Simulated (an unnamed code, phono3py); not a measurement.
# ZnS (F-43m): thermal conductivity with phono3py, part 4 of 5

Aim: with force constants in hand, see how mesh, solver, isotopes and boundaries change the conductivity of ZnS.

Measurements to reproduce:
- thermal conductivity 27 W/m/K near room temperature (given in “Combining the AFLOW GIBBS and Elastic Libraries to efficiently and robustly screen thermo-mechanical properties of solids”, 2017, arXiv:1611.05714)

The unnamed code and phono3py 4.10.0; DFT r2SCAN, scalar-relativistic, plane waves, PAW (the session's first sound run).

So far, κ at 300 K (W/m/K): step 3 (relaxation-time solution) 41.0; step 11 (q-mesh of the transport sums 29×29×29) 43.7; step 13 (boundary mean free path 0.01 micrometre) 2.92; step 14 (boundary mean free path 100 micrometre) 40.8; step 15 (solver LBTE) 42.2.

The database entry behind the starting cell differs from other determinations of this structure, so it need not match the best structure at room temperature.

## Step 16: Adding coherences, third order supercell 3×3×3, supercell 6×6×6

Level of this step: DFT r2SCAN, scalar-relativistic, plane waves, PAW; phono3py on the unnamed code's force constants (phono3py).

Close branches can carry heat by tunnelling between them, which the particle picture leaves out; this version of phono3py is known to put the term a few per cent high.

The input, phono3py.yaml:

```yaml
phono3py:
  version: "4.10.0"
  frequency_unit_conversion_factor: 15.633302
  symmetry_tolerance: 1.00000e-05

physical_unit:
  atomic_mass: "AMU"
  length: "angstrom"

space_group:
  type: "F-43m"
  number: 216
  Hall_symbol: "F -4 2 3"

primitive_matrix:
- [  1.000000000000000,  0.000000000000000,  0.000000000000000 ]
- [  0.000000000000000,  1.000000000000000,  0.000000000000000 ]
- [  0.000000000000000,  0.000000000000000,  1.000000000000000 ]

supercell_matrix:
- [   3,   0,   0 ]
- [   0,   3,   0 ]
- [   0,   0,   3 ]

# [primitive_cell block left out]
unit_cell:
  lattice:
  - [     0.000000000000000,     2.694531470000000,     2.694531470000000 ] # a
  - [     2.694531470000000,     0.000000000000000,     2.694531470000000 ] # b
  - [     2.694531470000000,     2.694531470000000,     0.000000000000000 ] # c
  points:
  - symbol: Zn # 1
    coordinates: [  0.250000000000000,  0.250000000000000,  0.250000000000000 ]
    mass: 65.380000
    reduced_to: 1
  - symbol: S # 2
    coordinates: [  0.000000000000000,  0.000000000000000,  0.000000000000000 ]
    mass: 32.060000
    reduced_to: 2

# [supercell block left out]
phonon_supercell_matrix:
- [   6,   0,   0 ]
- [   0,   6,   0 ]
- [   0,   0,   6 ]

# [phonon_primitive_cell block left out]
# [phonon_supercell block left out]
nac:
  born_effective_charge:
  - # 1 (Zn)
    - [  1.986998737500051,  0.000000000000000,  0.000000000000000 ]
    - [  0.000000000000000,  1.986998737500050,  0.000000000000000 ]
    - [  0.000000000000000,  0.000000000000000,  1.986998737500051 ]
  - # 2 (S)
    - [ -1.986998737500051,  0.000000000000000,  0.000000000000000 ]
    - [  0.000000000000000, -1.986998737500050,  0.000000000000000 ]
    - [  0.000000000000000,  0.000000000000000, -1.986998737500051 ]
  dielectric_constant:
    - [  5.429903000085194,  0.000000000000000,  0.000000000000000 ]
    - [  0.000000000000000,  5.429903000085195,  0.000000000000000 ]
    - [  0.000000000000000,  0.000000000000000,  5.429903000085194 ]
  unit_conversion_factor: 14.399645
```

Command:

```
phono3py phono3py.yaml --mesh 19 19 19 --br --isotope --tt smm19 --ts 100 150 200 300 400 500 600 800
```

Output:

```text
[banner, memory and clock lines left out]
Rust backend (phonors) using rayon (8 threads).
Running in phono3py.load mode.
Spglib version 2.8.0
----------------------------- General settings -----------------------------
Run mode: conductivity-RTA
HDF5 data compression filter: gzip
Crystal structure was read from "phono3py.yaml".
Supercell (dim): [3 3 3]
Phonon supercell (dim-fc2): [6 6 6]
Primitive matrix:
  [1. 0. 0.]
  [0. 1. 0.]
  [0. 0. 1.]
Spacegroup: F-43m (216)
Use -v option to watch primitive cell, unit cell, and supercell structures.
NAC parameters were read from "phono3py.yaml".
fc3 was read from "fc3.hdf5".
fc2 was read from "fc2.hdf5".
----------------------------- Force constants ------------------------------
Max drift of fc3: -0.00090000 (xzy) -0.00090000 (xzy) -0.00090000 (xyz)
Max drift of fc2: 0.00040000 (zz) 0.00040000 (zz)
--------------------------- Calculation settings ---------------------------
Non-analytical term correction (NAC): True
NAC unit conversion factor:  14.39964
BZ integration: Tetrahedron-method
Temperature:  100.0  150.0  200.0  300.0  400.0 ... 800.0
Cutoff frequency: 0.01
Mesh sampling: [ 19 19 19 ]
Generating grid system ... [ 19 19 19 ]
fc3-r2q-transformation over three atoms: True
Optional transport type: SMM19
========================== Warning ==========================
 Phonon frequency of band index 1 at Gamma is calculated to be 0.031675.
 But this frequency is forced to be zero.
========================== Warning ==========================
 Phonon frequency of band index 2 at Gamma is calculated to be 0.031675.
 But this frequency is forced to be zero.
========================== Warning ==========================
 Phonon frequency of band index 3 at Gamma is calculated to be 0.031675.
 But this frequency is forced to be zero.
--------------------------- Phonon calculations ----------------------------
  PRB 50, 13035(R) (1994), PRB 55, 10355 (1997)
  G-cutoff distance: 1.22, Number of G-points: 307, Lambda: 0.30
Running harmonic phonon calculations...
-------------------- Lattice thermal conductivity (RTA) --------------------
Running heat capacity calculations...
Running velocity calculations...
Running isotope scattering calculations with tetrahedron method...
======================= Grid point 0 (1/220) =======================
q-point: ( 0.00  0.00  0.00)
Boundary mean free path (millimeter): 1000.000
Mass variance parameters: 5.98e-04 1.65e-04
Number of triplets: 220
Frequency     group velocity (x, y, z)     |gv|
   0.032   (  -0.000   -0.000    0.000)    0.000
   0.032   (  -0.000   -0.000    0.000)    0.000
   0.032   (   0.000    0.000   -0.000)    0.000
   8.192   (  -0.000   -0.000    0.000)    0.000
   8.192   (   0.000    0.000   -0.000)    0.000
   8.192   (   0.000    0.000   -0.000)    0.000
======================= Grid point 1 (2/220) =======================
q-point: ( 0.05  0.00  0.00)
Boundary mean free path (millimeter): 1000.000
Mass variance parameters: 5.98e-04 1.65e-04
Number of triplets: 670
Frequency     group velocity (x, y, z)     |gv|
   0.424   ( -14.455   14.455   14.455)   25.037
   0.424   ( -14.455   14.455   14.455)   25.037
   1.035   ( -34.530   34.530   34.530)   59.808
   8.207   (  -1.025    1.025    1.025)    1.776
   8.207   (  -1.025    1.025    1.025)    1.776
  10.257   (   0.309   -0.309   -0.309)    0.534
[217 grid points left out]
======================= Grid point 1647 (220/220) =======================
q-point: (-0.26  0.47  0.21)
Boundary mean free path (millimeter): 1000.000
Mass variance parameters: 5.98e-04 1.65e-04
Number of triplets: 1810
Frequency     group velocity (x, y, z)     |gv|
   3.112   (   3.256    1.148    0.000)    3.453
   3.603   (  -0.721    1.853    0.000)    1.988
   5.752   (   1.500   -2.181   -0.000)    2.647
   9.094   (   0.574   -0.346   -0.000)    0.670
   9.370   (   1.838    0.333    0.000)    1.868
  10.079   (  -0.597    0.529    0.000)    0.798
=================== End of collection of collisions ===================
----------- Thermal conductivity (W/m-k) with tetrahedron method -----------
#          T(K)        xx         yy         zz         yz         xz         xy
K_intra   100.0     154.026    154.026    154.026      0.000     -0.000     -0.000
K_intra   150.0      88.529     88.529     88.529      0.000     -0.000     -0.000
K_intra   200.0      62.926     62.926     62.926      0.000     -0.000     -0.000
K_intra   300.0      41.046     41.046     41.046      0.000     -0.000     -0.000
K_intra   400.0      30.960     30.960     30.960      0.000     -0.000     -0.000
K_intra   500.0      25.015     25.015     25.015      0.000     -0.000     -0.000
K_intra   600.0      21.049     21.049     21.049      0.000     -0.000     -0.000
K_intra   800.0      16.040     16.040     16.040      0.000     -0.000     -0.000

K_inter   100.0       1.312      1.312      1.312      0.000      0.000     -0.000
K_inter   150.0       0.751      0.751      0.751      0.000      0.000     -0.000
K_inter   200.0       0.540      0.540      0.540      0.000      0.000     -0.000
K_inter   300.0       0.373      0.373      0.373      0.000      0.000     -0.000
K_inter   400.0       0.307      0.307      0.307      0.000      0.000     -0.000
K_inter   500.0       0.274      0.274      0.274      0.000      0.000     -0.000
K_inter   600.0       0.256      0.256      0.256      0.000      0.000     -0.000
K_inter   800.0       0.241      0.241      0.241      0.000      0.000     -0.000

K_TOT     100.0     155.338    155.338    155.338      0.000     -0.000     -0.000
K_TOT     150.0      89.280     89.280     89.280      0.000     -0.000     -0.000
K_TOT     200.0      63.466     63.466     63.466      0.000     -0.000     -0.000
K_TOT     300.0      41.419     41.419     41.419      0.000     -0.000     -0.000
K_TOT     400.0      31.267     31.267     31.267      0.000     -0.000     -0.000
K_TOT     500.0      25.289     25.289     25.289      0.000     -0.000     -0.000
K_TOT     600.0      21.304     21.304     21.304      0.000     -0.000     -0.000
K_TOT     800.0      16.280     16.280     16.280      0.000     -0.000     -0.000

Thermal conductivity related properties were written into
"kappa-m191919.hdf5".
Summary of calculation was written in "phono3py.yaml".
```

The job ended after 40 s (8 threads of Arm Neoverse V1, shared host; peak memory 0.1 GiB; 3.3 min of CPU time).

Read from the output:

```
κ at 300 K            : 41.42 W/m/K
κ xx, yy, zz at 300 K : 41.42, 41.42, 41.42 W/m/K
```

W/m/K. Kappa, by row:

| T (K) | xx | yy | zz | yz | xz | xy | intra mean | inter mean |
| --- | --- | --- | --- | --- | --- | --- | --- | --- |
| 100 | 155.3 | 155.3 | 155.3 | 0 | 0 | 0 | 154 | 1.312 |
| 150 | 89.28 | 89.28 | 89.28 | 0 | 0 | 0 | 88.53 | 0.7509 |
| 200 | 63.47 | 63.47 | 63.47 | 0 | 0 | 0 | 62.93 | 0.5399 |
| 300 | 41.42 | 41.42 | 41.42 | 0 | 0 | 0 | 41.05 | 0.3731 |
| 400 | 31.27 | 31.27 | 31.27 | 0 | 0 | 0 | 30.96 | 0.3066 |
| 500 | 25.29 | 25.29 | 25.29 | 0 | 0 | 0 | 25.02 | 0.2736 |
| 600 | 21.3 | 21.3 | 21.3 | 0 | 0 | 0 | 21.05 | 0.2557 |
| 800 | 16.28 | 16.28 | 16.28 | 0 | 0 | 0 | 16.04 | 0.2405 |

κ at 300 K goes from 41.0 in the base run to 41.4 W/(m K).

## Step 17: Gaussian smearing, third order supercell 3×3×3, supercell 6×6×6

A Gaussian replaces the tetrahedron method for energy conservation; its width must match the mesh.

phono3py.yaml is that of step 16.

Command:

```
phono3py phono3py.yaml --mesh 19 19 19 --br --isotope --sigma 0.05 --ts 100 300 600
```

Output:

```text
[banner, memory and clock lines left out]
Rust backend (phonors) using rayon (8 threads).
Running in phono3py.load mode.
Spglib version 2.8.0
----------------------------- General settings -----------------------------
Run mode: conductivity-RTA
HDF5 data compression filter: gzip
Crystal structure was read from "phono3py.yaml".
Supercell (dim): [3 3 3]
Phonon supercell (dim-fc2): [6 6 6]
Primitive matrix:
  [1. 0. 0.]
  [0. 1. 0.]
  [0. 0. 1.]
Spacegroup: F-43m (216)
Use -v option to watch primitive cell, unit cell, and supercell structures.
NAC parameters were read from "phono3py.yaml".
fc3 was read from "fc3.hdf5".
fc2 was read from "fc2.hdf5".
----------------------------- Force constants ------------------------------
Max drift of fc3: -0.00090000 (xzy) -0.00090000 (xzy) -0.00090000 (xyz)
Max drift of fc2: 0.00040000 (zz) 0.00040000 (zz)
--------------------------- Calculation settings ---------------------------
Non-analytical term correction (NAC): True
NAC unit conversion factor:  14.39964
BZ integration: Smearing=0.05
Temperature:  100.0  300.0  600.0
Cutoff frequency: 0.01
Mesh sampling: [ 19 19 19 ]
Generating grid system ... [ 19 19 19 ]
fc3-r2q-transformation over three atoms: True
========================== Warning ==========================
 Phonon frequency of band index 1 at Gamma is calculated to be 0.031675.
 But this frequency is forced to be zero.
========================== Warning ==========================
 Phonon frequency of band index 2 at Gamma is calculated to be 0.031675.
 But this frequency is forced to be zero.
========================== Warning ==========================
 Phonon frequency of band index 3 at Gamma is calculated to be 0.031675.
 But this frequency is forced to be zero.
--------------------------- Phonon calculations ----------------------------
  PRB 50, 13035(R) (1994), PRB 55, 10355 (1997)
  G-cutoff distance: 1.22, Number of G-points: 307, Lambda: 0.30
Running harmonic phonon calculations...
-------------------- Lattice thermal conductivity (RTA) --------------------
Running heat capacity calculations...
Running velocity calculations...
Running isotope scattering calculations sigma=0.05...
======================= Grid point 0 (1/220) =======================
q-point: ( 0.00  0.00  0.00)
Boundary mean free path (millimeter): 1000.000
Mass variance parameters: 5.98e-04 1.65e-04
Number of triplets: 220
Frequency     group velocity (x, y, z)     |gv|
   0.032   (   0.000    0.000   -0.000)    0.000
   0.032   (  -0.000    0.000   -0.000)    0.000
   0.032   (  -0.000    0.000   -0.000)    0.000
   8.192   (  -0.000    0.000   -0.000)    0.000
   8.192   (   0.000    0.000   -0.000)    0.000
   8.192   (   0.000    0.000    0.000)    0.000
======================= Grid point 1 (2/220) =======================
q-point: ( 0.05  0.00  0.00)
Boundary mean free path (millimeter): 1000.000
Mass variance parameters: 5.98e-04 1.65e-04
Number of triplets: 670
Frequency     group velocity (x, y, z)     |gv|
   0.424   ( -14.455   14.455   14.455)   25.037
   0.424   ( -14.455   14.455   14.455)   25.037
   1.035   ( -34.530   34.530   34.530)   59.808
   8.207   (  -1.025    1.025    1.025)    1.776
   8.207   (  -1.025    1.025    1.025)    1.776
  10.257   (   0.309   -0.309   -0.309)    0.534
[217 grid points left out]
======================= Grid point 1647 (220/220) =======================
q-point: (-0.26  0.47  0.21)
Boundary mean free path (millimeter): 1000.000
Mass variance parameters: 5.98e-04 1.65e-04
Number of triplets: 1810
Frequency     group velocity (x, y, z)     |gv|
   3.112   (   3.256    1.148    0.000)    3.453
   3.603   (  -0.721    1.853    0.000)    1.988
   5.752   (   1.500   -2.181   -0.000)    2.647
   9.094   (   0.574   -0.346   -0.000)    0.670
   9.370   (   1.838    0.333    0.000)    1.868
  10.079   (  -0.597    0.529    0.000)    0.798
=================== End of collection of collisions ===================
----------- Thermal conductivity (W/m-k) for sigma=0.05 -----------
#  T(K)        xx         yy         zz         yz         xz         xy
  100.0     141.267    141.267    141.267      0.000     -0.000     -0.000
  300.0      38.988     38.988     38.988      0.000     -0.000     -0.000
  600.0      20.059     20.059     20.059      0.000     -0.000     -0.000

Thermal conductivity related properties and sigma 0.05
were written into "kappa-m191919-s0.05.hdf5".
Summary of calculation was written in "phono3py.yaml".
```

Elapsed: 42 s, on 8 threads; peak memory 0.1 GiB; 2.8 min of CPU time.

Numbers from this step:

| Property | Result |
| --- | --- |
| κ at 300 K | 38.99 W/m/K |
| κ xx, yy, zz at 300 K | 38.99, 38.99, 38.99 W/m/K |

W/m/K. Kappa, by row:

| T (K) | xx | yy | zz | yz | xz | xy |
| --- | --- | --- | --- | --- | --- | --- |
| 100 | 141.3 | 141.3 | 141.3 | 0 | 0 | 0 |
| 300 | 38.99 | 38.99 | 38.99 | 0 | 0 | 0 |
| 600 | 20.06 | 20.06 | 20.06 | 0 | 0 | 0 |

κ at 300 K goes from 41.0 in the base run to 39.0 W/(m K).

## Step 18: Gaussian smearing, third order supercell 3×3×3, supercell 6×6×6 (run 2)

A Gaussian replaces the tetrahedron method for energy conservation; its width must match the mesh.

phono3py.yaml is that of step 17.

Command:

```
phono3py phono3py.yaml --mesh 19 19 19 --br --isotope --sigma 0.1 --ts 100 300 600
```

Output:

```text
[banner, memory and clock lines left out]
Rust backend (phonors) using rayon (8 threads).
Running in phono3py.load mode.
Spglib version 2.8.0
----------------------------- General settings -----------------------------
Run mode: conductivity-RTA
HDF5 data compression filter: gzip
Crystal structure was read from "phono3py.yaml".
Supercell (dim): [3 3 3]
Phonon supercell (dim-fc2): [6 6 6]
Primitive matrix:
  [1. 0. 0.]
  [0. 1. 0.]
  [0. 0. 1.]
Spacegroup: F-43m (216)
Use -v option to watch primitive cell, unit cell, and supercell structures.
[...]
9.370   (   1.838    0.333    0.000)    1.868
  10.079   (  -0.597    0.529    0.000)    0.798
=================== End of collection of collisions ===================
----------- Thermal conductivity (W/m-k) for sigma=0.1 -----------
#  T(K)        xx         yy         zz         yz         xz         xy
  100.0     140.627    140.627    140.627      0.000     -0.000     -0.000
  300.0      38.601     38.601     38.601      0.000     -0.000     -0.000
  600.0      19.804     19.804     19.804      0.000     -0.000     -0.000

Thermal conductivity related properties and sigma 0.1
were written into "kappa-m191919-s0.1.hdf5".
Summary of calculation was written in "phono3py.yaml".
```

Elapsed: 48 s, on 8 threads; peak memory 0.1 GiB.

Read from the output:

- κ at 300 K: 38.6 W/m/K
- κ xx, yy, zz at 300 K: 38.6, 38.6, 38.6 W/m/K

W/m/K. Kappa, by row:

| T (K) | xx | yy | zz | yz | xz | xy |
| --- | --- | --- | --- | --- | --- | --- |
| 100 | 140.6 | 140.6 | 140.6 | 0 | 0 | 0 |
| 300 | 38.6 | 38.6 | 38.6 | 0 | 0 | 0 |
| 600 | 19.8 | 19.8 | 19.8 | 0 | 0 | 0 |

κ at 300 K goes from 41.0 in the base run to 38.6 W/(m K).

## Step 19: Two-phonon phase space, third order supercell 3×3×3, supercell 6×6×6

The two-phonon density of states counts the channels open to a mode, without matrix elements.

phono3py.yaml is that of step 18.

Command:

```
phono3py phono3py.yaml --mesh 23 23 23 --jdos --gp 0 --num-freq-points 80
```

Output:

```text
[banner, memory and clock lines left out]
Rust backend (phonors) using rayon (8 threads).
Running in phono3py.load mode.
Spglib version 2.8.0
----------------------------- General settings -----------------------------
Run mode: jdos
HDF5 data compression filter: gzip
Crystal structure was read from "phono3py.yaml".
Supercell (dim): [3 3 3]
Phonon supercell (dim-fc2): [6 6 6]
Primitive matrix:
  [1. 0. 0.]
  [0. 1. 0.]
  [0. 0. 1.]
Spacegroup: F-43m (216)
Use -v option to watch primitive cell, unit cell, and supercell structures.
NAC parameters were read from "phono3py.yaml".
fc3 was read from "fc3.hdf5".
fc2 was read from "fc2.hdf5".
----------------------------- Force constants ------------------------------
Max drift of fc3: -0.00090000 (xzy) -0.00090000 (xzy) -0.00090000 (xyz)
Max drift of fc2: 0.00040000 (zz) 0.00040000 (zz)
--------------------------- Calculation settings ---------------------------
Non-analytical term correction (NAC): True
NAC unit conversion factor:  14.39964
BZ integration: Tetrahedron-method
Cutoff frequency: 0.01
Number of frequency sampling points: 80
Mesh sampling: [ 23 23 23 ]
Generating grid system ... [ 23 23 23 ]
  PRB 50, 13035(R) (1994), PRB 55, 10355 (1997)
  G-cutoff distance: 1.22, Number of G-points: 307, Lambda: 0.30
--------------------------------- Joint DOS ---------------------------------
Running harmonic phonon calculations...
======================= Grid point 0 (1/1) =======================
q-point: ( 0.00  0.00  0.00)
Number of triplets: 364
Frequency
   0.032
   0.032
   0.032
   8.192
   8.192
   8.192
Tetrahedron method is used.
Calculations at 80 frequency points are divided into 8 batches.
1/8: [ 1  2  3  4  5  6  7  8  9 10]
2/8: [11 12 13 14 15 16 17 18 19 20]
3/8: [21 22 23 24 25 26 27 28 29 30]
4/8: [31 32 33 34 35 36 37 38 39 40]
5/8: [41 42 43 44 45 46 47 48 49 50]
6/8: [51 52 53 54 55 56 57 58 59 60]
7/8: [61 62 63 64 65 66 67 68 69 70]
8/8: [71 72 73 74 75 76 77 78 79 80]
JDOS is written into "jdos-m232323-g0.dat".
```

Run time: 3.2 s. Hardware: 8 threads; peak memory 0.11 GiB; 3.1 s of CPU time.

Table of joint density of states at Gamma by frequency; read off at these points:

| frequency (THz) | absorption class (1/THz) | decay class (1/THz) |
| --- | --- | --- |
| 0.00 | 0 | 0 |
| 0.26 | 9.80 | 5.0e-4 |
| 0.52 | 3.15 | 0.00268 |
| 0.78 | 5.43 | 0.00745 |
| 1.04 | 4.38 | 0.0138 |
| 1.57 | 2.38 | 0.0374 |
| 2.09 | 3.20 | 0.0675 |
| 2.35 | 2.30 | 0.0903 |
| 2.87 | 3.54 | 0.148 |
| 3.39 | 5.72 | 0.243 |
| 3.92 | 1.86 | 0.441 |
| 4.44 | 2.88 | 0.969 |
| 4.96 | 0.950 | 1.26 |
| 5.48 | 3.42 | 1.93 |
| 6.00 | 4.68 | 1.92 |
| 6.53 | 11.1 | 1.36 |
| 6.79 | 3.56 | 0.871 |
| 7.31 | 3.16 | 0.683 |
| 7.83 | 1.91 | 1.25 |
| 8.35 | 0.529 | 1.81 |
| 8.87 | 0.199 | 2.01 |
| 9.40 | 0.0744 | 0.940 |
| 9.92 | 0 | 0.620 |
| 10.70 | 0 | 2 |
| 11.22 | 0 | 3.97 |
| 11.75 | 0 | 4.77 |
| 12.27 | 0 | 5.20 |
| 12.79 | 0 | 6.14 |
| 13.31 | 0 | 2.06 |
| 13.83 | 0 | 1.04 |
| 14.62 | 0 | 3.03 |
| 15.14 | 0 | 2.05 |
| 15.66 | 0 | 2.64 |
| 16.18 | 0 | 0 |
| 16.70 | 0 | 0.531 |
| 17.23 | 0 | 1.34 |
| 17.75 | 0 | 2.17 |
| 18.27 | 0 | 3.25 |
| 19.05 | 0 | 6.58 |
| 19.58 | 0 | 1.4e-4 |
| 20.10 | 0 | 1.36 |
| 20.62 | 0 | 0 |

The most distinct maxima of the joint density of states at Gamma (absorption class) lie at 0.26, 0.78, 3.39, 4.44 and 6.53 THz, the highest at 6.53 THz.

(Part 4 of 5 ends here.)

[Long decimals in the printed logs are rounded to 6 places.]

[Logs are printed without paths, hosts, clocks, repeated set-up lines and the standing remarks that a program may print on its own settings, such as how far it seeks lower states.]

[Hosts, paths, dates, database ids (printed as entryN), source tags and the programs' standing remarks are cut or masked in the printed files.]

[Where the starting crystal was built by hand or by swapping elements, it need not be the compound's stable phase.]

[A step with changed settings may run another functional than the one named; its input shows which.]

[Pressures of single members of a volume series are the stress at the run's cutoff; with an incomplete basis they can lie off −dE/dV of the same runs, and they are not shown converged.]
